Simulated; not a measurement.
**Angle-resolved view of trilayer Nb2CS2**

Aim: the bands that angle-resolved photoemission would see on trilayer Nb2CS2, and the vacuum level.

Calculated with an electronic-structure code; DFT, PBEsol, plane-wave PAW, default files, scalar-relativistic.

**1. Set-up**

The cell holds 15 atoms: 6 S, 6 Nb and 3 C. Its edges and angles: a = 3.269 Å, b = 3.269 Å, c = 37.786 Å, α = 90.0°, β = 90.0°, γ = 120.0°. It derives from Nb2CS2. How the cell was made: sheets cut from a layered crystal; 3 sheets. Regions: L1, 1 atom (1 S); L2, 1 atom (1 Nb); L3, 1 atom (1 C); mid, 3 atoms (2 Nb and 1 C); rest, 9 atoms (3 Nb, 5 S and 1 C). Vacuum lies along c.

**2. Bands by layer**

The main run: bands along the zone's path, each state's share in the top and middle regions, the DOS and the planar potential.

input.yaml

```yaml
crystal:
  lattice:
    - [3.269, 0.0, 0.0]
    - [-1.6345, 2.831037045, 0.0]
    - [0.0, 0.0, 37.786302]
  atoms:
    - { symbol: S, position: [0.6666666667, 0.3333333333, 0.7904193204] }
    - { symbol: Nb, position: [0.3333333333, 0.6666666667, 0.7475167698] }
    - { symbol: C, position: [0.0, 0.0, 0.7166465234] }
    - { symbol: Nb, position: [0.6666666667, 0.3333333333, 0.6856866003] }
    - { symbol: S, position: [0.3333333333, 0.6666666667, 0.6430136322] }
    - { symbol: S, position: [0.6666666667, 0.3333333333, 0.5735055279] }
    - { symbol: Nb, position: [0.3333333333, 0.6666666667, 0.5309809983] }
    - { symbol: C, position: [0.0, 0.0, 0.5] }
    - { symbol: Nb, position: [0.6666666667, 0.3333333333, 0.4690190017] }
    - { symbol: S, position: [0.3333333333, 0.6666666667, 0.4264944721] }
    - { symbol: S, position: [0.6666666667, 0.3333333333, 0.3569863678] }
    - { symbol: Nb, position: [0.3333333333, 0.6666666667, 0.3143133997] }
    - { symbol: C, position: [0.0, 0.0, 0.2833534766] }
    - { symbol: Nb, position: [0.6666666667, 0.3333333333, 0.2524832302] }
    - { symbol: S, position: [0.3333333333, 0.6666666667, 0.2095806796] }
kpoints:
  mp_grid: { grid: [12, 12, 1] }
scf:
  occupations: { method: fermi_dirac, width: 0.02 }
  n_extra_bands: 13
hamiltonian:
  xc: pbesol
  pseudopotentials: { kind: paw }
output:
  forces: true
  write_potential: true
  volumetric_format: []
  efg: { contact_densities: true }
  dos:
    projected: true
    de: 0.05
    e_range: [-30, 12]
    method: { smearing: { sigma: 0.12, scheme: gaussian } }
  eigenstates:
    kpoints:
      - [0.33333333, 0.33333333, 0.0]
      - [0.3125, 0.3125, 0.0]
      - [0.29166667, 0.29166667, 0.0]
      - [0.27083333, 0.27083333, 0.0]
      - [0.25, 0.25, 0.0]
      - [0.22916667, 0.22916667, 0.0]
      # [... 30 more points ...]
      - [0.375, 0.25, 0.0]
      - [0.35416667, 0.29166667, 0.0]
    e_range: [-8.0, 6.0]
    unfold:
      supercell_matrix: [[1, 0, 0], [0, 1, 0], [0, 0, 1]]
      layers:
        axis: 3
        edges: [0.103722, 0.267918, 0.441661, 0.558339, 0.732081, 0.896277]
```

On the command line:

```sh
dft run input.yaml --threads 8 --pin off --max-ram 20480MiB --backend cpu --events-out ev --progress --plain --runs-dir out
```

Numbers of over 12 decimals in the logs are rounded to 6 here.

Log:

```text
scf.n_extra_bands = 13 over 63 filled bands (N_el = 126.0): the run solves 76 bands
Nb: output.efg is read without spin–orbit coupling, which moves field gradients at and beside such atoms by some per cent and up to a factor of two; PAW files take it under magnetization.noncollinear and magnetization.spin_orbit
Engine: dft, aarch64-unknown-linux-gnu
Pseudopotentials: kind: paw
Pseudopotential: S, paw, valence charge 6, recommended cutoff 420 eV (normal), S.paw
Pseudopotential: Nb, paw, valence charge 13, recommended cutoff 420 eV (normal), Nb.paw
Pseudopotential: C, paw, valence charge 4, recommended cutoff 420 eV (normal), C.paw
Functional definition: PBEsol
  exchange = pbesol_x
  correlation = pbesol_c
Crystal: 15 atoms, lattice volume = 349.699 Å³
Basis set: ecut = 420 eV, 6955 PW (Γ), exchange–correlation on 48×48×512 points (8 copies of the dense FFT grid, shifted against one another)
Bands: 76, of which v1, the nominal top of the filled ones, is band 63 counted from 1 (62 counted from 0)
Symmetry: 12 space group operations
Space group: P-3m1 (ITA 164), of the structure as read, at distance tolerance 7.0e-5 Å
k-points: 19 of 144
Non-local potential: S, projectors of the file, l = 0: 2, l = 1: 2, l = 2: 2
Non-local potential: Nb, projectors of the file, l = 0: 3, l = 1: 2, l = 2: 2, l = 3: 1
Non-local potential: C, projectors of the file, l = 0: 2, l = 1: 2, l = 2: 1
PAW form: soft (Blöchl's): semilocal exchange-correlation on the pseudo side does not see the compensation charge
PAW frozen core: S, regenerated for the run's functional, and the local potential with it (the file was generated under x = pbe(κ = 0.804, μ = 0.219515), c = pbe(β = 0.066725))
PAW frozen core: Nb, regenerated for the run's functional, and the local potential with it (the file was generated under x = pbe(κ = 0.804, μ = 0.219515), c = pbe(β = 0.066725))
PAW frozen core: C, regenerated for the run's functional, and the local potential with it (the file was generated under x = pbe(κ = 0.804, μ = 0.219515), c = pbe(β = 0.066725))
PAW one-centre angular grid: S, 110 points (default); XC on 64 Gauss nodes
PAW one-centre angular grid: Nb, 590 points (default); XC on 64 Gauss nodes
PAW one-centre angular grid: C, 110 points (default); XC on 64 Gauss nodes
Initial density: superposition of atomic densities (neutral atoms: chi_scale 0, normalization atom), corrected by the library's trained network
Initial wavefunctions: pseudopotential atomic-orbital guess
Functional: x = pbesol(κ = 0.804, μ = 0.123457), c = pbesol(β = 0.046)
SCF iter   1: F=—  HF=-33036.674309 eV  |F-HF|=—  |Δ(HF+E_count)|=         —  Δρ=5.17e-3  dr2=4.33e-1  ethr=1.77e-3  ⟨swp⟩=8.9  Hψ=7200  notcnv=0  defer=7
preconditioner: auto → LDOS  [metal: Δε(μ)=0.032 eV  Ē_g=7.307 eV  σ=0.020 eV  W_gap=0.38  n_scr=68 (ndim 8)  ℏωp=17.5 eV  f_vac=0.341  D(μ)=4.12/eV (n_scr^D=16)  β→1.0]
SCF iter   2: F=—  HF=-33036.664204 eV  |F-HF|=—  |Δ(HF+E_count)|=   1.01e-2  Δρ=3.26e-3  dr2=1.27e-1  ethr=3.44e-4  ⟨swp⟩=2.0  Hψ=2458  notcnv=0  defer=69
SCF iter   3: F=—  HF=-33036.652136 eV  |F-HF|=—  |Δ(HF+E_count)|=   1.21e-2  Δρ=5.98e-4  dr2=1.91e-3  ethr=1.01e-4  ⟨swp⟩=2.3  Hψ=2160  notcnv=0  defer=79
SCF iter   4: F=—  HF=-33036.651746 eV  |F-HF|=—  |Δ(HF+E_count)|=   3.90e-4  Δρ=1.53e-4  dr2=1.89e-4  ethr=1.52e-6  ⟨swp⟩=3.0  Hψ=2692  notcnv=0  defer=79
SCF iter   5: F=—  HF=-33036.651756 eV  |F-HF|=—  |Δ(HF+E_count)|=   1.04e-5  Δρ=3.64e-5  dr2=2.93e-5  ethr=1.50e-7  ⟨swp⟩=2.2  Hψ=2053  notcnv=0  defer=79
SCF iter   6: F=—  HF=-33036.651642 eV  |F-HF|=—  |Δ(HF+E_count)|=   1.14e-4  Δρ=1.49e-5  dr2=6.54e-6  ethr=2.33e-8  ⟨swp⟩=2.4  Hψ=2198  notcnv=0  defer=79
SCF iter   7: F=—  HF=-33036.651642 eV  |F-HF|=—  |Δ(HF+E_count)|=   5.57e-8  Δρ=5.58e-6  dr2=3.01e-7  ethr=5.19e-9  ⟨swp⟩=2.2  Hψ=1748  notcnv=0  defer=79
SCF iter   8: F=-33036.651642 eV  HF=-33036.651642 eV  |F-HF|=9.47e-9  |Δ(HF+E_count)|=   1.92e-8  Δρ=2.26e-6  dr2=2.60e-8  ethr=7.94e-11  ⟨swp⟩=18.8  Hψ=12747  notcnv=0
SCF 1 converged in 8 iterations: F = -33036.651642 eV  dr2 = 2.60e-8
  greatest PAW one-centre occupation: 0.998 electrons in one spin orbital (limit 2), on the Nb atom at site 13 (counted from 0), in its partial waves of l = 0
NSCF: frozen V_eff on 38 k-points
WARN: The input density's exchange-correlation potential varies sharply where the density is thin. Do not read a vacuum level from v_tot or v_xc, or from such a field of the output density. On a cell that repeats whose density bears no net charge and no dipole along the vacuum's axis use v_es (v_loc + v_h of the components); under efield.dipole_correction with no amplitude use v_es + v_field, which holds any external [...]
SCF converged after 8 iterations
Free energy (F): -33036.651642 eV
Harris-Foulkes:  -33036.651642 eV  (|F-HF|=9.47e-9)
Internal energy: -33036.643718 eV  (E = F + TS)
E sigma→0 (E₀):  -33036.647680 eV
Entropy (-TS):   -0.007924 eV (-0.528 meV/atom)
Fermi energy:    6.538175 eV
--- Per-component energies (eV) ---
  E_band       = -1400.020366
  E_kinetic    = 3279.708176
  E_local      = -139012.836571  (includes V_loc(G=0)·N_el)
  E_nonlocal   = 968.684094
  E_hartree    = 68023.526118
  E_xc         = -1774.516504
  E_vxc        = -1987.480585  (∫ρ·V_xc dr)
  E_paw        = -21891.850496  (= ΣΔE_a)
  E_vpaw       = -695.159453  (= ΣTr[D̂ρ^β])
  E_aug_tail   = 0.000064  (compensation charges beyond the density's cutoff)
  E_ewald      = 57369.074149
  E_core_change = 1.567251  (= ΣΔE_core)
  E_smearing   = -0.007924  (= −TS)
  E_closure    = 0.000000  (closes the sum)
  Σ components = -33036.651642   (vs F -33036.651642, Δ=0.00e0)
--- Forces (eV/Å), atoms counted from 1 ---
  atom   1  S      0.00000000    -0.00000000     0.01626553
  atom   2  Nb     0.00000000     0.00000000     0.27429575
  atom   3  C      0.00000000     0.00000000     0.03623552
  atom   4  Nb     0.00000000    -0.00000000    -0.09162819
  atom   5  S     -0.00000000     0.00000000     0.00957533
  atom   6  S      0.00000000    -0.00000000     0.05045189
  atom   7  Nb     0.00000000     0.00000000    -0.00783655
  atom   8  C      0.00000000    -0.00000000     0.00000000
  atom   9  Nb    -0.00000000    -0.00000000     0.00783655
  atom  10  S      0.00000000     0.00000000    -0.05045189
  atom  11  S      0.00000000    -0.00000000    -0.00957533
  atom  12  Nb     0.00000000     0.00000000     0.09162819
  atom  13  C     -0.00000000     0.00000000    -0.03623552
  atom  14  Nb     0.00000000    -0.00000000    -0.27429575
  atom  15  S     -0.00000000     0.00000000    -0.01626553
  max |Σ_I F_I| component: 1.85e-17 eV/Å
--- PAW observables at the nuclei: V_zz in 10²¹ V/m², potentials from the cell's mean, atoms counted from 1 ---
  atom   1  S  V_zz =    -3.966964   η = 0.0000   by run symmetry: allowed
            electrostatic potential = -1632.460232 V   contact ρ = 19703.683576 e/Å³
  atom   2  Nb V_zz =    -3.346679   η = 0.0000   by run symmetry: allowed
            electrostatic potential = -6131.458040 V   contact ρ = 540033.952157 e/Å³
  atom   3  C  V_zz =    +0.257566   η = 0.0000   by run symmetry: allowed
            electrostatic potential = -413.210769 V   contact ρ = 862.413288 e/Å³
  atom   4  Nb V_zz =    -3.388804   η = 0.0000   by run symmetry: allowed
            electrostatic potential = -6131.473094 V   contact ρ = 540033.738081 e/Å³
  atom   5  S  V_zz =    -2.363518   η = 0.0000   by run symmetry: allowed
            electrostatic potential = -1632.396872 V   contact ρ = 19704.132877 e/Å³
  atom   6  S  V_zz =    -2.364492   η = 0.0000   by run symmetry: allowed
            electrostatic potential = -1632.435905 V   contact ρ = 19704.000913 e/Å³
  atom   7  Nb V_zz =    -3.425044   η = 0.0000   by run symmetry: allowed
            electrostatic potential = -6131.521427 V   contact ρ = 540033.706948 e/Å³
  atom   8  C  V_zz =    +0.248678   η = 0.0000   by run symmetry: allowed
            electrostatic potential = -413.243784 V   contact ρ = 862.427234 e/Å³
  atom   9  Nb V_zz =    -3.425044   η = 0.0000   by run symmetry: allowed
            electrostatic potential = -6131.521427 V   contact ρ = 540033.706948 e/Å³
  atom  10  S  V_zz =    -2.364492   η = 0.0000   by run symmetry: allowed
            electrostatic potential = -1632.435905 V   contact ρ = 19704.000913 e/Å³
  atom  11  S  V_zz =    -2.363518   η = 0.0000   by run symmetry: allowed
            electrostatic potential = -1632.396872 V   contact ρ = 19704.132877 e/Å³
  atom  12  Nb V_zz =    -3.388804   η = 0.0000   by run symmetry: allowed
            electrostatic potential = -6131.473094 V   contact ρ = 540033.738081 e/Å³
  atom  13  C  V_zz =    +0.257566   η = 0.0000   by run symmetry: allowed
            electrostatic potential = -413.210769 V   contact ρ = 862.413288 e/Å³
  atom  14  Nb V_zz =    -3.346679   η = 0.0000   by run symmetry: allowed
            electrostatic potential = -6131.458040 V   contact ρ = 540033.952157 e/Å³
  atom  15  S  V_zz =    -3.966964   η = 0.0000   by run symmetry: allowed
            electrostatic potential = -1632.460232 V   contact ρ = 19703.683576 e/Å³
--- Band table (eV; the first three rows and the last of 19) ---
  k-point 0: bands = [... 59 lower, 5.7171, 6.3616, 6.4016, 6.4016, 6.4928, 6.4928, 6.5688, 6.5688, ... 9 higher]
  k-point 1: bands = [... 59 lower, 5.7165, 6.0666, 6.0949, 6.1715, 6.6653, 6.7428, 6.8309, 6.9014, ... 9 higher]
  k-point 2: bands = [... 59 lower, 5.3764, 5.4849, 5.5889, 5.7376, 6.8879, 6.9452, 7.0331, 7.2297, ... 9 higher]
  k-point 18: bands = [... 59 lower, 3.8080, 7.0830, 7.2665, 7.3551, 7.3551, 7.3584, 7.3584, 7.4079, ... 9 higher]
```

The job ended after 16 s (8 threads of Arm Neoverse V1, shared host; peak memory 1.8 GiB).

Numbers from this step:

```yaml
free_energy: -33036.6516 eV
energy_at_zero_smearing: -33036.6477 eV
smearing_term_ts: 0.007924 eV
fermi_energy: 6.538 eV
symmetry_operations: 12
zero_of_energy: Fermi level
share_of_occupied_states_in_no_projected_shell: 0.0082 of the occupied states in the window
dos_at_the_fermi_level: 5.099 states/eV/cell
work_function_upper_face: 5.641 eV
work_function_lower_face: 5.641 eV
```

A(k,E), total over k along the path and E. Zero: Fermi level.

Ten even steps from '_' (0.1 eV⁻¹) to '@' (12.4 eV⁻¹), each cell a mean:
```
__..--::----++==++**++--::::==++--==========++++####**::____
..::..________::----==**####++--------++##++----::..==**==..
%%::____________..--::..__....::----====______________..++%%
==**++::..________..----::--==++====::__________________::==
__..--**++++--::::--==**%%##==::..____________________..::__
______..::--++**++============::____________________..::____
____________......::--**@@%%====--..____________..--::______
______________..----****::==##******++------==----..________
__________..--++++****--::::==++++######++====--::..________
____..::--++********++**%%##++##**++++**########**==--..____
++========++++++++==----::::----======----------++**++====++
==++++++**++==--------......::----::::--....____..--++++++==
##%%%%**==--::------::........::----..::------------==######
**++==++++==**++--..............--====--==**########**==++**
::==********++==----::::--::::--==**%%%%%%####**####%%@@++::
##**++==++**++--::--++**####++--::::==**++----::::::::--**##
@@**++++++++++++==--::..____..::----::..::--============**@@
..--====::..::----::__________..::------..________....----..
________________..::::......::::::..____--::..____..--::____
____________________..::::::::..__________..--------________
____________________________________________________________
____________________________________________________________
```
Columns: k along the path (Å⁻¹) from 0 to 3.03; rows upwards: E (eV) from -7.7 to 2.01.

A(k,E), top over k along the path and E. Zero: Fermi level.

Ten even steps from '0' (0.01 eV⁻¹) to '9' (2.16 eV⁻¹), each cell a mean:
```
013223433542123433333344564100
120000022235654222345422113420
510000001210001223330000000146
353100000132123443100000000013
012443212335763110000000000110
000023454333333100000000001200
000000011224653320000000122000
000000002355236555333333210000
000000244552223446764322100000
000135644546765654447888741000
112453465323223233322222456311
876456422342223321221000024688
999741123211111222112221123699
222332442101110023323566676422
123456422111111123586544445531
764455411123443211334321111257
433322343210001222101233333334
012110012100000122221000000110
000000000121111210001100012100
000000000011221000000122210000
000000000000000000000000000000
000000000000000000000000000000
```
Columns: k along the path (Å⁻¹) from 0 to 3.03; rows upwards: E (eV) from -7.7 to 2.01.

A(k,E), middle over k along the path and E. Zero: Fermi level.

Ten even steps from '0' (0.02 eV⁻¹) to '9' (3.26 eV⁻¹), each cell a mean:
```
024222445663235544444666887300
131000023347875333358533213741
920000001221012223540000000159
465310000123223343100000000023
013455322223442100000000000120
000122455443333100000000001200
000000111225983321000000021000
000000001255236444322122210000
000001123442223334444332210000
001122344445654543334333211100
432223323332113223321222332234
122332232211111121121000023221
555432122320001222112333333555
543455553111112123334666665345
235555444433333456777666667842
444345532357876423453222221244
853355443221001233212211112248
123321233200000122331000000221
000000001222222221003200013100
000000000022222100000133320000
000000000000000000000000000000
000000000000000000000000000000
```
Columns: k along the path (Å⁻¹) from 0 to 3.03; rows upwards: E (eV) from -7.7 to 2.01.

Peaks of A(k,E) at the labelled points: for each region the eleven nearest the zero at most, each over 6 % of that point's highest, and the highest may be left out; weight and spread sum the levels within three half widths or 0.3 eV, so near peaks share levels. Peaks of the spectral function, the first 40 of 81 rows:

```csv
point,weight on,E (eV),A (1/eV),weight near the peak,rms spread of levels (eV)
K,total,-5.28,20.82,8,0.065
K,total,-4.84,10.35,5,0.157
K,total,-4.74,9.647,4,0.076
K,total,-3.96,13.9,5,0.119
K,total,-3.64,11.41,5,0.136
K,total,-3.36,10.38,6,0.169
K,total,-3.24,9.975,4,0.074
K,total,-2.74,13.11,4,0.016
K,total,0.84,21.04,9,0.111
K,top,-5.28,1.549,0.483,0.039
K,top,-4.84,3.026,0.958,0.04
K,top,-3.64,1.582,1.123,0.133
K,top,-3.34,3.626,1.764,0.089
K,top,-3.24,3.908,1.715,0.074
K,top,0.82,2.849,1.154,0.097
K,middle,-5.28,5.259,1.852,0.052
K,middle,-4.7,1.694,0.494,0.047
K,middle,-3.96,3.124,1.169,0.123
K,middle,-3.62,2.925,0.9,0.034
K,middle,-2.74,2.816,0.884,0.016
K,middle,0.56,1.71,0.438,0.107
K,middle,0.88,6.191,2.125,0.043
Γ,total,-4.74,18.61,6,0.02
Γ,total,-4.36,4.526,1,0
Γ,total,-3.76,3.657,1,0
Γ,total,-3,3.746,1,0
Γ,total,-2.1,18.68,7,0.103
Γ,total,-1.56,4.489,1,0
Γ,total,-0.86,21.9,7,0.022
Γ,total,-0.04,16.34,8,0.103
Γ,total,0.38,5.188,2,0.117
Γ,total,1.52,19.12,6,0.01
Γ,top,-4.76,1.823,0.561,0.002
Γ,top,-4.36,0.411,0.087,0
Γ,top,-3.76,0.607,0.172,0
Γ,top,-3,0.804,0.225,0
Γ,top,-2.36,1.063,1.167,0.115
Γ,top,-2.1,3.041,1.167,0.115
Γ,top,-1.56,0.704,0.16,0
Γ,top,-0.86,2.838,0.876,0.013
```

The DOS has structure finer than the step of the table below, so its rows give means over 0.5 eV, whole bins alone (the curve runs from -15.9 to 1.77 eV). Peaks (eV: height): total -12.32: 13.8, -4.42: 20.9, -2.52: 14.5, 1.68: 14.2; S 3p -5.22: 6.42, -4.42: 5.31, -2.23: 8.47, 0.07: 1.90; Nb 4d -4.42: 8.56, -2.52: 4.61, 0.97: 3.84, 1.68: 11.5; C 2p -4.42: 6.18; S 3s -12.32: 10.7.

* holds the states left over by the projection beside any projected weight of its own. Table of DOS by E, zero at the Fermi level; means over each step; 7 of 8 lines; values in states/eV/cell:

```csv
E (eV),total,S 3p,Nb 4d,C 2p,S 3s,C 2s,Nb 5s
-15.0,0,0,0,0,0,0,0
-14.5,0.0105,4.1e-5,5.3e-5,1.3e-5,0.00594,2.0e-4,0.00417
-14.0,0.797,0.00890,0.0104,0.00209,0.475,0.0137,0.281
-13.5,2.56,0.0536,0.0789,0.0119,1.64,0.0404,0.706
-13.0,5.58,0.150,0.433,0.0275,3.95,0.0519,0.902
-12.5,11.5,0.215,1.77,0.0254,8.67,0.123,0.596
-12.0,3.53,0.0469,0.575,0.00427,2.80,0.0165,0.0569
-11.5,1.05,0.00944,0.191,0.00219,0.114,0.540,0.150
-11.0,9.95,0.0512,2.32,0.0188,0.854,5.43,0.895
-10.5,1.01,0.00451,0.221,7.8e-4,0.135,0.575,0.0299
-10.0,0,0,0,0,0,0,0
-9.5,0,0,0,0,0,0,0
-9.0,0,0,0,0,0,0,0
-8.5,0,0,0,0,0,0,0
-8.0,0,0,0,0,0,0,0
-7.5,0,0,0,0,0,0,0
-7.0,0.149,0.0398,0.0567,0.0321,0.00207,1.8e-4,0.0170
-6.5,2.56,0.619,0.976,0.595,0.0536,0.00861,0.276
-6.0,5.28,1.23,1.94,1.38,0.164,0.0209,0.470
-5.5,8.18,2.93,2.63,1.74,0.192,0.0233,0.532
-5.0,10.8,4.28,3.50,2.18,0.175,0.0373,0.473
-4.5,17.0,4.71,6.76,4.74,0.193,0.0465,0.185
-4.0,13.5,4.15,5.18,3.48,0.167,0.0582,0.0813
-3.5,9.89,4.36,3.76,1.29,0.178,0.0506,0.0573
-3.0,9.46,5.27,3.11,0.492,0.259,0.0644,0.0697
-2.5,13.5,7.90,4.17,0.576,0.364,0.0883,0.113
-2.0,11.8,7.20,3.17,0.643,0.302,0.132,0.113
-1.5,6.26,3.51,1.92,0.539,0.0858,0.0326,0.0412
-1.0,5.44,2.51,2.17,0.561,0.0444,0.0157,0.0262
-0.5,4.39,1.55,2.30,0.381,0.0331,0.0179,0.0247
0.0,4.33,1.53,2.28,0.396,0.0128,0.00750,0.0185
0.5,4.25,1.18,2.69,0.266,0.0137,0.0115,0.0116
1.0,4.93,0.976,3.48,0.307,0.0226,0.0178,0.0334
1.5,8.29,0.749,6.62,0.531,0.0861,0.0273,0.0645
```

(Part 1 of 2 ends here.)

[Logs are printed without paths, hosts, clocks, repeated set-up lines and the standing remarks that a program may print on its own settings, such as how far it seeks lower states.]

[Hosts, paths, dates, database ids (printed as entryN), source tags and the programs' standing remarks are cut or masked in the printed files.]

[Maps of the electrostatic potential energy from the program leave out the sawtooth potential of an applied field or a dipole correction, so their vacuum need not be flat; work functions include it.]
